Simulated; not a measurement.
# The self-interstitial N_i (9-fold void) in Be3N2 (P6_3/mmc) at charge +1

How does the lattice of Be3N2 (P6_3/mmc) respond to N_i (9-fold void) at charge +1, and which states lie at the filling edge? The model is a cell of 120 host atoms with 1 N put in.

Main program and level: unnamed code; plane-wave PAW DFT, PBEsol; relaxation and single points of a defect supercell at fixed charge in a uniform background.

**1. The structure**

The cell holds 121 atoms: 72 Be and 49 N. Its edges and angles: a = 9.829 Å, b = 9.829 Å, c = 9.710 Å, α = 90.0°, β = 90.0°, γ = 120.0°. It derives from Be3N2 (space group P6_3/mmc). Nearest the centre at fractional (0.500, 0.833, 0.836): N121 at 0.00 Å, N118 at 1.84 Å, Be107 at 1.84 Å, Be48 at 1.84 Å, N60 at 1.84 Å, N89 at 1.84 Å, Be76 at 1.84 Å, Be97 at 1.84 Å. The cell carries charge +1.

Screening for the image-charge correction: ε∞ = (4.54, 4.54, 5.47), ε0 = (11.71, 11.71, 32.82), from a response run on this crystal (DFPT, PBEsol) at that run's own cell.

The cell's shortest repeat is 9.7 Å.

Spin is on, and the cell's moment is fixed at 2 μB.

**2. Geometry, PBEsol**

Random displacements of about 0.05 Å break the site symmetry at the start, so that the relaxation can reach a distorted minimum if there is one. Forces are taken at one point at (¼, ¼, ¼). The cell holds 1 electron fewer than the neutral one, with a uniform background that keeps it neutral on the whole. The moment is locked at 2 μB to get this spin state; other moments, where tried, are runs of their own.

Input file qp1_M2.relax/input.yaml:

```yaml
crystal:
  lattice:
    - [8.51188336, 4.91433815, 0.0]
    - [-8.51188336, 4.91433815, 0.0]
    - [0.0, 0.0, 9.71005664]
  atoms:
    - { symbol: Be, position: [0.0, 0.33333333, 0.07824696] }
    - { symbol: Be, position: [0.16666667, 0.16666667, 0.07824696] }
    - { symbol: Be, position: [0.33333333, 0.0, 0.07824696] }
    - { symbol: Be, position: [0.0, 0.16666667, 0.57824696] }
    - { symbol: Be, position: [0.16666667, 0.0, 0.57824696] }
    - { symbol: Be, position: [0.33333333, 0.33333333, 0.57824696] }
    - { symbol: Be, position: [0.0, 0.16666667, 0.92175304] }
    - { symbol: Be, position: [0.16666667, 0.0, 0.92175304] }
    - { symbol: Be, position: [0.33333333, 0.33333333, 0.92175304] }
    - { symbol: Be, position: [0.0, 0.33333333, 0.42175304] }
    - { symbol: Be, position: [0.16666667, 0.16666667, 0.42175304] }
    - { symbol: Be, position: [0.33333333, 0.0, 0.42175304] }
    - { symbol: Be, position: [0.0, 0.0, 0.25] }
    - { symbol: Be, position: [0.16666667, 0.33333333, 0.25] }
    - { symbol: Be, position: [0.33333333, 0.16666667, 0.25] }
    - { symbol: Be, position: [0.0, 0.0, 0.75] }
    - { symbol: Be, position: [0.16666667, 0.33333333, 0.75] }
    - { symbol: Be, position: [0.33333333, 0.16666667, 0.75] }
    - { symbol: "N", position: [0.0, 0.0, 0.0] }
    - { symbol: "N", position: [0.16666667, 0.33333333, 0.0] }
    - { symbol: "N", position: [0.33333333, 0.16666667, 0.0] }
    - { symbol: "N", position: [0.0, 0.0, 0.5] }
    - { symbol: "N", position: [0.16666667, 0.33333333, 0.5] }
    - { symbol: "N", position: [0.33333333, 0.16666667, 0.5] }
    - { symbol: "N", position: [0.0, 0.33333333, 0.25] }
    - { symbol: "N", position: [0.16666667, 0.16666667, 0.25] }
    - { symbol: "N", position: [0.33333333, 0.0, 0.25] }
    - { symbol: "N", position: [0.0, 0.16666667, 0.75] }
    - { symbol: "N", position: [0.16666667, 0.0, 0.75] }
    - { symbol: "N", position: [0.33333333, 0.33333333, 0.75] }
    - { symbol: Be, position: [0.0, 0.83333333, 0.07824696] }
    - { symbol: Be, position: [0.16666667, 0.66666667, 0.07824696] }
    - { symbol: Be, position: [0.33333333, 0.5, 0.07824696] }
    - { symbol: Be, position: [0.0, 0.66666667, 0.57824696] }
    - { symbol: Be, position: [0.16666667, 0.5, 0.57824696] }
    - { symbol: Be, position: [0.33333333, 0.83333333, 0.57824696] }
    - { symbol: Be, position: [0.0, 0.66666667, 0.92175304] }
    - { symbol: Be, position: [0.16666667, 0.5, 0.92175304] }
    - { symbol: Be, position: [0.33333333, 0.83333333, 0.92175304] }
    - { symbol: Be, position: [0.0, 0.83333333, 0.42175304] }
    - { symbol: Be, position: [0.16666667, 0.66666667, 0.42175304] }
    - { symbol: Be, position: [0.33333333, 0.5, 0.42175304] }
    - { symbol: Be, position: [0.0, 0.5, 0.25] }
    - { symbol: Be, position: [0.16666667, 0.83333333, 0.25] }
    - { symbol: Be, position: [0.33333333, 0.66666667, 0.25] }
    - { symbol: Be, position: [0.0, 0.5, 0.75] }
    - { symbol: Be, position: [0.16666667, 0.83333333, 0.75] }
    - { symbol: Be, position: [0.33333333, 0.66666667, 0.75] }
    - { symbol: "N", position: [0.0, 0.5, 0.0] }
    - { symbol: "N", position: [0.16666667, 0.83333333, 0.0] }
    - { symbol: "N", position: [0.33333333, 0.66666667, 0.0] }
    - { symbol: "N", position: [0.0, 0.5, 0.5] }
    - { symbol: "N", position: [0.16666667, 0.83333333, 0.5] }
    - { symbol: "N", position: [0.33333333, 0.66666667, 0.5] }
    - { symbol: "N", position: [0.0, 0.83333333, 0.25] }
    - { symbol: "N", position: [0.16666667, 0.66666667, 0.25] }
    - { symbol: "N", position: [0.33333333, 0.5, 0.25] }
    - { symbol: "N", position: [0.0, 0.66666667, 0.75] }
    - { symbol: "N", position: [0.16666667, 0.5, 0.75] }
    - { symbol: "N", position: [0.33333333, 0.83333333, 0.75] }
    - { symbol: Be, position: [0.5, 0.33333333, 0.07824696] }
    - { symbol: Be, position: [0.66666667, 0.16666667, 0.07824696] }
    - { symbol: Be, position: [0.83333333, 0.0, 0.07824696] }
    - { symbol: Be, position: [0.5, 0.16666667, 0.57824696] }
    - { symbol: Be, position: [0.66666667, 0.0, 0.57824696] }
    - { symbol: Be, position: [0.83333333, 0.33333333, 0.57824696] }
    - { symbol: Be, position: [0.5, 0.16666667, 0.92175304] }
    - { symbol: Be, position: [0.66666667, 0.0, 0.92175304] }
    - { symbol: Be, position: [0.83333333, 0.33333333, 0.92175304] }
    - { symbol: Be, position: [0.5, 0.33333333, 0.42175304] }
    - { symbol: Be, position: [0.66666667, 0.16666667, 0.42175304] }
    - { symbol: Be, position: [0.83333333, 0.0, 0.42175304] }
    - { symbol: Be, position: [0.5, 0.0, 0.25] }
    - { symbol: Be, position: [0.66666667, 0.33333333, 0.25] }
    - { symbol: Be, position: [0.83333333, 0.16666667, 0.25] }
    - { symbol: Be, position: [0.5, 0.0, 0.75] }
    - { symbol: Be, position: [0.66666667, 0.33333333, 0.75] }
    - { symbol: Be, position: [0.83333333, 0.16666667, 0.75] }
    - { symbol: "N", position: [0.5, 0.0, 0.0] }
    - { symbol: "N", position: [0.66666667, 0.33333333, 0.0] }
    - { symbol: "N", position: [0.83333333, 0.16666667, 0.0] }
    - { symbol: "N", position: [0.5, 0.0, 0.5] }
    - { symbol: "N", position: [0.66666667, 0.33333333, 0.5] }
    - { symbol: "N", position: [0.83333333, 0.16666667, 0.5] }
    - { symbol: "N", position: [0.5, 0.33333333, 0.25] }
    - { symbol: "N", position: [0.66666667, 0.16666667, 0.25] }
    - { symbol: "N", position: [0.83333333, 0.0, 0.25] }
    - { symbol: "N", position: [0.5, 0.16666667, 0.75] }
    - { symbol: "N", position: [0.66666667, 0.0, 0.75] }
    - { symbol: "N", position: [0.83333333, 0.33333333, 0.75] }
    - { symbol: Be, position: [0.5, 0.83333333, 0.07824696] }
    - { symbol: Be, position: [0.66666667, 0.66666667, 0.07824696] }
    - { symbol: Be, position: [0.83333333, 0.5, 0.07824696] }
    - { symbol: Be, position: [0.5, 0.66666667, 0.57824696] }
    - { symbol: Be, position: [0.66666667, 0.5, 0.57824696] }
    - { symbol: Be, position: [0.83333333, 0.83333333, 0.57824696] }
    - { symbol: Be, position: [0.5, 0.66666667, 0.92175304] }
    - { symbol: Be, position: [0.66666667, 0.5, 0.92175304] }
    - { symbol: Be, position: [0.83333333, 0.83333333, 0.92175304] }
    - { symbol: Be, position: [0.5, 0.83333333, 0.42175304] }
    - { symbol: Be, position: [0.66666667, 0.66666667, 0.42175304] }
    - { symbol: Be, position: [0.83333333, 0.5, 0.42175304] }
    - { symbol: Be, position: [0.5, 0.5, 0.25] }
    - { symbol: Be, position: [0.66666667, 0.83333333, 0.25] }
    - { symbol: Be, position: [0.83333333, 0.66666667, 0.25] }
    - { symbol: Be, position: [0.5, 0.5, 0.75] }
    - { symbol: Be, position: [0.66666667, 0.83333333, 0.75] }
    - { symbol: Be, position: [0.83333333, 0.66666667, 0.75] }
    - { symbol: "N", position: [0.5, 0.5, 0.0] }
    - { symbol: "N", position: [0.66666667, 0.83333333, 0.0] }
    - { symbol: "N", position: [0.83333333, 0.66666667, 0.0] }
    - { symbol: "N", position: [0.5, 0.5, 0.5] }
    - { symbol: "N", position: [0.66666667, 0.83333333, 0.5] }
    - { symbol: "N", position: [0.83333333, 0.66666667, 0.5] }
    - { symbol: "N", position: [0.5, 0.83333333, 0.25] }
    - { symbol: "N", position: [0.66666667, 0.66666667, 0.25] }
    - { symbol: "N", position: [0.83333333, 0.5, 0.25] }
    - { symbol: "N", position: [0.5, 0.66666667, 0.75] }
    - { symbol: "N", position: [0.66666667, 0.5, 0.75] }
    - { symbol: "N", position: [0.83333333, 0.83333333, 0.75] }
    - { symbol: "N", position: [0.5, 0.833333, 0.835757] }
  host:
    repeats: [2, 2, 1]
    atoms:
      - { symbol: Be, position: [0.0, 0.66666667, 0.07824696] }
      - { symbol: Be, position: [0.33333333, 0.33333333, 0.07824696] }
      # ... 28 more atoms of the perfect host
total_charge: 1
basis:
  ecutwfc: 420
  xc_grid: 2
hamiltonian:
  xc: pbesol
kpoints:
  mp_grid: { grid: [1, 1, 1], shift: [0.25, 0.25, 0.25] }
magnetization:
  spin_polarized: true
  initial_magnetization: 2
  spin_locking: { lock_magnetization: hard }
scf:
  occupations: { method: fixed }
  max_iter: 100
output:
  forces: true
  charged_corrections:
    epsilon: [4.54, 4.54, 5.47]
    static_epsilon: [11.71, 11.71, 32.82]
    defect_position: [0.5, 0.833333, 0.835757]
relax:
  f_tol: 0.02
  max_steps: 80
  random_displacement: { amplitude: 0.05, seed: 1655 }
checkpoint:
  write: "../qp1_M2.relax.run"
  compress: false
  write_wavefunctions: true
  write_every: 100000
```

Started as:

```bash
dft run input.yaml --threads 4 --pin off --max-ram 7536MiB --backend cpu --events-out ev --progress --plain --runs-dir out
```

Numbers of over 12 decimals in the logs are rounded to 6 here.

What it wrote:

```text
[... repeated set-up lines and file paths are left out, and long positions are rounded to six places ...]
Engine: dft, x86_64-unknown-linux-gnu
Pseudopotentials: kind: paw
Pseudopotential: Be, paw, valence charge 2, recommended cutoff 420 eV (normal), Be.paw
Pseudopotential: N, paw, valence charge 5, recommended cutoff 420 eV (normal), N.paw
Functional definition: PBEsol
  exchange = pbesol_x
  correlation = pbesol_c
Crystal: 121 atoms, lattice volume = 812.349 Å³
Basis set: ecut = 420 eV, 15933 PW (Γ), exchange–correlation on 144×144×144 points (8 copies of the dense FFT grid, shifted against one another)
Bands: 316, of which v1, the nominal top of the filled ones, is band 194 counted from 1 (193 counted from 0)
Symmetry: 1 space group operations
k-points: 1
Non-local potential: Be, projectors of the file, l = 0: 2, l = 1: 2, l = 2: 1
Non-local potential: N, projectors of the file, l = 0: 2, l = 1: 2, l = 2: 1
PAW form: soft (Blöchl's): semilocal exchange-correlation on the pseudo side does not see the compensation charge
PAW frozen core: Be, regenerated for the run's functional, and the local potential with it (the file was generated under x = pbe(κ = 0.804, μ = 0.219515), c = pbe(β = 0.066725))
PAW frozen core: N, regenerated for the run's functional, and the local potential with it (the file was generated under x = pbe(κ = 0.804, μ = 0.219515), c = pbe(β = 0.066725))
PAW one-centre angular grid: Be, 110 points (default); XC on 64 Gauss nodes
PAW one-centre angular grid: N, 110 points (default); XC on 64 Gauss nodes
Initial density: superposition of atomic densities (chi_scale 0.1, normalization cell, long waves kept (reshape's long-wave potential 0.23 eV rms))
Starting moments: Σ|m| = 2 μB on 121 of 121 sites
Initial wavefunctions: pseudopotential atomic-orbital guess
Functional: x = pbesol(κ = 0.804, μ = 0.123457), c = pbesol(β = 0.046)
SCF iter   1: F=—  HF=-25224.621324 eV  |F-HF|=—  |Δ(HF+E_count)|=         —  Δρ=6.36e-2 (↑6.19e-2 ↓6.36e-2)  dr2=1.45e2  dr2_m=1.09e0  M=2.000 μB ∫|m|=2.002 μB  β_m=0.30  ethr=3.10e-3  ⟨swp⟩=6.0  Hψ=2324  notcnv=0  defer=234
preconditioner: auto → Resta (q_TF=auto, 2.412 Å⁻¹)  ε∞=3.4  [insulator: Δε(μ)=0.386 eV  Ē_g=16.409 eV  n_scr=198 (ndim 8)  ℏωp=25.7 eV  f_vac=0.000  ε∞_Penn≈3.4]
spin=Collinear: Resta preconditioning applied to the charge; magnetization (m = ρ↑ − ρ↓) channel mixes plain (no charge-response kernel on spin).
SCF iter   2: F=—  HF=-25191.343800 eV  |F-HF|=—  |Δ(HF+E_count)|=    3.33e1  Δρ=3.30e-2 (↑3.30e-2 ↓3.23e-2)  dr2=3.78e1  dr2_m=5.80e-1  M=2.000 μB ∫|m|=2.006 μB  β_m=0.44  ethr=3.10e-3  ⟨swp⟩=3.0  Hψ=1039  notcnv=0  defer=237
SCF iter   3: F=—  HF=-25181.552966 eV  |F-HF|=—  |Δ(HF+E_count)|=    9.79e0  Δρ=1.32e-2 (↑1.32e-2 ↓1.30e-2)  dr2=3.28e0  dr2_m=9.29e-2  M=2.000 μB ∫|m|=2.037 μB  β_m=0.65  ethr=3.10e-3  ⟨swp⟩=2.0  Hψ=1021  notcnv=0  defer=237
SCF iter   4: F=—  HF=-25181.176613 eV  |F-HF|=—  |Δ(HF+E_count)|=   3.76e-1  Δρ=4.28e-3 (↑4.28e-3 ↓3.93e-3)  dr2=6.09e-1  dr2_m=5.71e-3  M=2.000 μB ∫|m|=2.085 μB  β_m=0.58  ethr=8.46e-4  ⟨swp⟩=2.5  Hψ=803  notcnv=0  defer=237
SCF iter   5: F=—  HF=-25181.072490 eV  |F-HF|=—  |Δ(HF+E_count)|=   1.04e-1  Δρ=9.71e-4 (↑9.71e-4 ↓9.31e-4)  dr2=2.10e-2  dr2_m=8.53e-4  M=2.000 μB ∫|m|=2.082 μB  β_m=0.67  ethr=1.57e-4  ⟨swp⟩=3.0  Hψ=795  notcnv=0  defer=239
SCF iter   6: F=—  HF=-25181.077356 eV  |F-HF|=—  |Δ(HF+E_count)|=   4.87e-3  Δρ=4.29e-4 (↑4.29e-4 ↓3.81e-4)  dr2=4.40e-3  dr2_m=4.48e-5  M=2.000 μB ∫|m|=2.086 μB  β_m=0.69  ethr=5.42e-6  ⟨swp⟩=2.5  Hψ=916  notcnv=0  defer=240
SCF iter   7: F=—  HF=-25181.077843 eV  |F-HF|=—  |Δ(HF+E_count)|=   4.87e-4  Δρ=2.47e-4 (↑2.47e-4 ↓1.52e-4)  dr2=1.08e-3  dr2_m=6.95e-5  M=2.000 μB ∫|m|=2.086 μB  β_m=0.64  ethr=1.14e-6  ⟨swp⟩=2.0  Hψ=906  notcnv=0  defer=239
SCF iter   8: F=—  HF=-25181.077770 eV  |F-HF|=—  |Δ(HF+E_count)|=   7.28e-5  Δρ=5.09e-5 (↑5.09e-5 ↓4.81e-5)  dr2=5.73e-5  dr2_m=1.20e-6  M=2.000 μB ∫|m|=2.086 μB  β_m=0.63  ethr=2.79e-7  ⟨swp⟩=2.0  Hψ=789  notcnv=0  defer=239
SCF iter   9: F=—  HF=-25181.077771 eV  |F-HF|=—  |Δ(HF+E_count)|=   3.71e-7  Δρ=2.34e-5 (↑2.34e-5 ↓1.59e-5)  dr2=7.53e-6  dr2_m=8.26e-7  M=2.000 μB ∫|m|=2.086 μB  β_m=0.72  ethr=2.58e-9  ⟨swp⟩=3.5  Hψ=1418  notcnv=0
SCF iter  10: F=-25181.077772 eV  HF=-25181.077772 eV  |F-HF|=4.86e-7  |Δ(HF+E_count)|=   1.60e-6  Δρ=7.84e-6 (↑7.84e-6 ↓5.78e-6)  dr2=1.05e-6  dr2_m=1.05e-7  M=2.000 μB ∫|m|=2.086 μB  ethr=1.94e-9  ⟨swp⟩=3.0  Hψ=1175  notcnv=0
SCF 1 converged in 10 iterations: F = -25181.077772 eV  dr2 = 1.05e-6
  greatest PAW one-centre occupation: 0.887 electrons in one spin orbital (limit 2), on the N atom at site 120 (counted from 0), in its partial waves of l = 0
relax step   1: F+E_penalty+E_count = -25181.07777186 eV  Δ(F+E_penalty+E_count) = +0.000e0 eV  max|allowed force component| = 3.293e0 eV/Å  Δτ_max = 0.0000 Å  (10 SCF iters, dr2 threshold 1.00e-5 eV, accepted)
[...]
relax step   2: F+E_penalty+E_count = -25183.92853347 eV  Δ(F+E_penalty+E_count) = -2.851e0 eV  max|allowed force component| = 3.068e0 eV/Å  Δτ_max = 0.0822 Å  (6 SCF iters, dr2 threshold 1.00e-4 eV, accepted)
[...]
relax step  11: F+E_penalty+E_count = -25188.90832228 eV  Δ(F+E_penalty+E_count) = -9.673e-4 eV  max|allowed force component| = 5.033e-2 eV/Å  Δτ_max = 0.0929 Å  (8 SCF iters, accepted)
relax step  12: F+E_penalty+E_count = -25188.90928404 eV  Δ(F+E_penalty+E_count) = -9.618e-4 eV  max|allowed force component| = 2.247e-2 eV/Å  Δτ_max = 0.0269 Å  (6 SCF iters, accepted)
relax step  13: F+E_penalty+E_count = -25188.90929242 eV  Δ(F+E_penalty+E_count) = -8.378e-6 eV  max|allowed force component| = 1.402e-2 eV/Å  Δτ_max = 0.0008 Å  (5 SCF iters, accepted)
relax step  14: F+E_penalty+E_count = -25188.90902912 eV  Δ(F+E_penalty+E_count) = +2.633e-4 eV  max|allowed force component| = 6.673e-2 eV/Å  Δτ_max = 0.0266 Å  (7 SCF iters, rejected (line search))
relax step  15: F+E_penalty+E_count = -25188.90905340 eV  Δ(F+E_penalty+E_count) = +2.390e-4 eV  max|allowed force component| = 2.381e-2 eV/Å  Δτ_max = 0.0128 Å  (7 SCF iters, rejected (line search))
[...]
relax step  16: F+E_penalty+E_count = -25188.90943266 eV  Δ(F+E_penalty+E_count) = -1.402e-4 eV  max|allowed force component| = 3.426e-3 eV/Å  Δτ_max = 0.0063 Å  (6 SCF iters, accepted)
NSCF: frozen V_eff on 1 k-points
the band table was solved once a step of the walk had ended and its energy, with any forces and stress, was formed, with the checks that follow a solve (3299 applications of the Hamiltonian). They found nothing against the state; [...]
SCF converged after 6 iterations
Stability checked in part: among states of this total moment the steps that led to this state did not find it unstable. No probe was made; neither looks for a lower state of another moment (fixed_total_moment; see scf.lower_state_search)
Magnetization: 2.0000 μB (195.0000 up, 193.0000 down)
Absolute magnetization: 2.0780 μB (∫|ρ↑−ρ↓|, with the PAW one-centre terms)
Spin contamination: 0.0039 ħ² per cell (⟨S²⟩ above its minimum at these occupations)
Per-site moments (μB) at R_I (Å): [(0.00037608, 0.678119), (9.398009021653845e-6, 0.683376), (0.00051577, 0.681746), [... 118 left out ...]
Free energy (F): -25188.909433 eV
Harris-Foulkes:  -25188.909433 eV  (|F-HF|=8.88e-10)
Internal energy: -25188.909433 eV  (E = F + TS)
E sigma→0 (E₀):  -25188.909433 eV
Fermi energy:    8.753432 (↑ 8.753432, ↓ 7.808387) eV
--- Per-component energies (eV) ---
  E_band       = 687.555516
  E_kinetic    = 8105.355083
  E_local      = -9950.358837  (includes V_loc(G=0)·N_el)
  E_nonlocal   = 2569.553558
  E_hartree    = 3164.221207
  E_xc         = -4390.225120
  E_vxc        = -5303.142525  (∫ρ·V_xc dr)
  E_paw        = -10144.645577  (= ΣΔE_a)
  E_vpaw       = -1062.298849  (= ΣTr[D̂ρ^β])
  E_aug_tail   = 0.004715  (compensation charges beyond the density's cutoff)
  E_ewald      = -14544.877561
  E_core_change = 2.063098  (= ΣΔE_core)
  E_smearing   = -0.000000  (= −TS)
  E_closure    = -0.000000  (closes the sum)
  E_deformation_potential = 18.821189  (in the stress; not in F)
  Σ components = -25188.909433   (vs F -25188.909433, Δ=0.00e0)
--- Forces (eV/Å), atoms counted from 1 ---
  atom   1  Be     0.00032191    -0.00045303    -0.00048384
  atom   2  Be    -0.00044349     0.00022290     0.00054091
  [... 36 atoms left out ...]
  atom  39  Be    -0.00076454    -0.00026194    -0.00088771
  [... 8 atoms left out ...]
  atom  48  Be    -0.00221284    -0.00045153    -0.00005828
  [... 11 atoms left out ...]
  atom  60  N      0.00063555    -0.00058402     0.00041291
  [... 7 atoms left out ...]
  atom  68  Be     0.00060484     0.00094442     0.00102275
  [... 7 atoms left out ...]
  atom  76  Be    -0.00009895    -0.00301796     0.00204629
  [... 12 atoms left out ...]
  atom  89  N      0.00172238    -0.00342615    -0.00010568
  [... 7 atoms left out ...]
  atom  97  Be     0.00077822    -0.00016783     0.00003852
  [... 9 atoms left out ...]
  atom 107  Be    -0.00214778    -0.00203397    -0.00094635
  [... 10 atoms left out ...]
  atom 118  N      0.00022307     0.00211918    -0.00048126
  [... 2 atoms left out ...]
  atom 121  N     -0.00014778     0.00099108    -0.00174656
  max |Σ_I F_I| component: 8.75e-5 eV/Å
--- Charged-cell corrections in eV (Makov–Payne, q = +1.000 e, ε = [11.710, 11.710, 32.820]) ---
  F (periodic)     = -25188.909433  (uncorrected; the corrections below are reported, never added to it)
  E_corr1          = +0.124288  (monopole, q²α_M/2ε̄L, of the cell on which ε is isotropic)
  F Makov-Payne    = -25188.785145  (F + E_corr1; no measured alignment; for a localised charge, not one spread in a band: unchecked)
  no potential alignment in this run, which stands beside a crystal: run the host's input off dft write-host-input, and read the two finished runs by dft place-levels (neither reads a slab, a wire or a sheet, whose cell leaves a vacuum)
--- Band table (eV) ---
  k-point 0 ↑: bands = ["-13.0163", "-8.0959", "-7.8398", "-7.8320", [... 308 left out ...] "19.6923", "19.7265", "19.7583", "19.8105"]
  k-point 0 ↓: bands = ["-12.2514", "-8.0866", "-7.8260", "-7.8218", [... 308 left out ...] "19.7178", "19.7408", "19.7754", "19.8225"]
--- Relaxed structure (16 steps of the walk, 14 accepted, 0 SCFs on fresh bases) ---
  F+E_penalty+E_count = -25188.90943266 eV   max|allowed force component| = 3.426e-3 eV/Å
  atoms:
    - { symbol: Be, position: [-0.006095, 0.327224, 0.077590] }
    - { symbol: Be, position: [0.170955, 0.164929, 0.080582] }
    [... 36 atoms left out ...]
    - { symbol: Be, position: [0.330243, 0.834300, 0.923531] }
    [... 8 atoms left out ...]
    - { symbol: Be, position: [0.329480, 0.662722, 0.763911] }
    [... 11 atoms left out ...]
    - { symbol: N, position: [0.325040, 0.826671, 0.749656] }
    [... 7 atoms left out ...]
    - { symbol: Be, position: [0.655526, -0.011311, 0.956582] }
    [... 7 atoms left out ...]
    - { symbol: Be, position: [0.482683, -0.006202, 0.731614] }
    [... 12 atoms left out ...]
    - { symbol: N, position: [0.711244, 0.045718, 0.701568] }
    [... 7 atoms left out ...]
    - { symbol: Be, position: [0.500948, 0.663426, 0.923606] }
    [... 9 atoms left out ...]
    - { symbol: Be, position: [0.660395, 0.815249, 0.731407] }
    [... 10 atoms left out ...]
    - { symbol: N, position: [0.493206, 0.657942, 0.749732] }
    [... 2 atoms left out ...]
    - { symbol: N, position: [0.620316, 0.952849, 0.795003] }
```

The job ended after 3.8 min (4 threads of Intel Xeon Platinum 8488C (Sapphire Rapids), shared host; peak memory 3 GiB).

(Part 1 of 2 ends here.)

[Logs are printed without paths, hosts, clocks, repeated set-up lines and the standing remarks that a program may print on its own settings, such as how far it seeks lower states.]

[Hosts, paths, dates, database ids (printed as entryN), source tags and the programs' standing remarks are cut or masked in the printed files.]

[A defect's name tells the site on which it was built; relaxed atoms can leave that site.]

[For some hosts the program warned that the k-mesh of the response run may be too coarse for force constants and the static dielectric constant; such warnings are not shown here.]
